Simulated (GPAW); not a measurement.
Consider CdO (Monteponite, Fm-3m).

```cif
data_structure
_symmetry_space_group_name_H-M 'P 1'
_symmetry_Int_Tables_number 1
_cell_length_a 3.3227
_cell_length_b 3.3227
_cell_length_c 3.3227
_cell_angle_alpha 60.000
_cell_angle_beta 60.000
_cell_angle_gamma 60.000
_cell_volume 25.94
loop_
_atom_site_label
_atom_site_type_symbol
_atom_site_fract_x
_atom_site_fract_y
_atom_site_fract_z
_atom_site_occupancy
Cd1 Cd 0.00000 0.00000 0.00000 1
O2 O 0.50000 0.50000 0.50000 1
```

Absorber: atom 2, with 6 Cd at 2.35 Å (octahedral, site symmetry m-3m). Method: GPAW, LDA, excited-electron core hole (neutral cell), 12-atom cell with 5.8 Å between holes, 4×5×5 k points, dipole transitions, Gaussian full width 0.9 eV up to 4 eV, rising linearly to 3.5 eV at 25 eV.

**Question.** Predict the near-edge structure at the O K edge.

Main maxima up to 24 eV above the zero (height): 2.1 eV (2.33), 4.1 eV (2.04), 5.4 eV (2.13), 9.6 eV (1.05) and 21.9 eV (2.25). A K edge sees empty p states on the absorber. The total-energy difference is 533.55 eV. One term is added: -8.83 eV, since the hole is spin-paired here and a spin-polarised one costs that much less in the free atom (computed apart). The photon energy is then 524.72 eV. The functional leaves an error in such absolute values: in the free atom LDA prices this hole 4.1 eV below PBE (computed apart), and PBE is itself good to a few eV.

The O K spectrum (energy from the lowest empty level; intensity scaled to a mean of 1 over the first 20 eV):

```
E (eV)  intensity
  -2.0       0.00
  -1.0       0.00
   0.0       0.45
   1.0       1.49
   2.0       2.33
   3.0       1.87
   4.0       2.01
   5.0       2.03
   6.0       1.86
   7.0       1.10
   8.0       0.61
   9.0       0.91
  10.0       0.96
  11.0       0.48
  12.0       0.32
  13.0       0.30
  14.0       0.29
  15.0       0.26
  16.0       0.32
  17.0       0.44
  18.0       0.61
  19.0       0.89
  20.0       1.42
  21.0       2.03
  22.0       2.25
  23.0       1.92
  24.0       1.37
  25.0       0.92
  26.0       0.63
  27.0       0.50
  28.0       0.53
  29.0       0.72
  30.0       0.99
  31.0       1.17
```

The unit cell's mesh shows no gap over 0.35 eV. That is right for a metallic compound; for a small-gap or correlated insulator it would be the fault of the functional or of the assumed magnetic order, and the hole would be screened too well. The holes are only 5.8 Å apart, so the shape is probably not converged with cell size; no larger cell was run here. The mesh is coarse (0.29 Å⁻¹ between points), so small maxima may be mesh ripples. Lifetime broadening is put in by hand, and intensities beyond about 20 eV depend on it and on the partial waves. The structure is a published determination, not relaxed.

What the underlying runs cost (GPAW, LDA, CdO, cutoff 500 eV), all on 4 MPI ranks of Intel Xeon Platinum 8488C (Sapphire Rapids), shared host:

| run | atoms | k-mesh | spectrum's k-mesh | empty bands | core hole | wall time |
| --- | --- | --- | --- | --- | --- | --- |
| SCF | 2 | 9×9×9 | – | – | – | 5.2 s |
| core-level spectrum | 12 | 4×4×4 | 4×5×5 | 96 | XCH | 1.8 min |

[Banner, clock and machine lines of the logs are left out without a mark of their own.]

[Logs are printed without paths, hosts, clocks, repeated set-up lines and the standing remarks that a program may print on its own settings, such as how far it seeks lower states.]

[Hosts, paths, dates, database ids (printed as entryN), source tags and the programs' standing remarks are cut or masked in the printed files.]

[Lists of maxima count a maximum above −3 eV only where it reaches 4 % of the highest in the window and stands out from its surroundings by 2 % of it (1.5 % where it reaches 55 %); shoulders and weaker maxima are passed over, and of the rest the first, up to two pre-edge ones and the few strongest are named.]
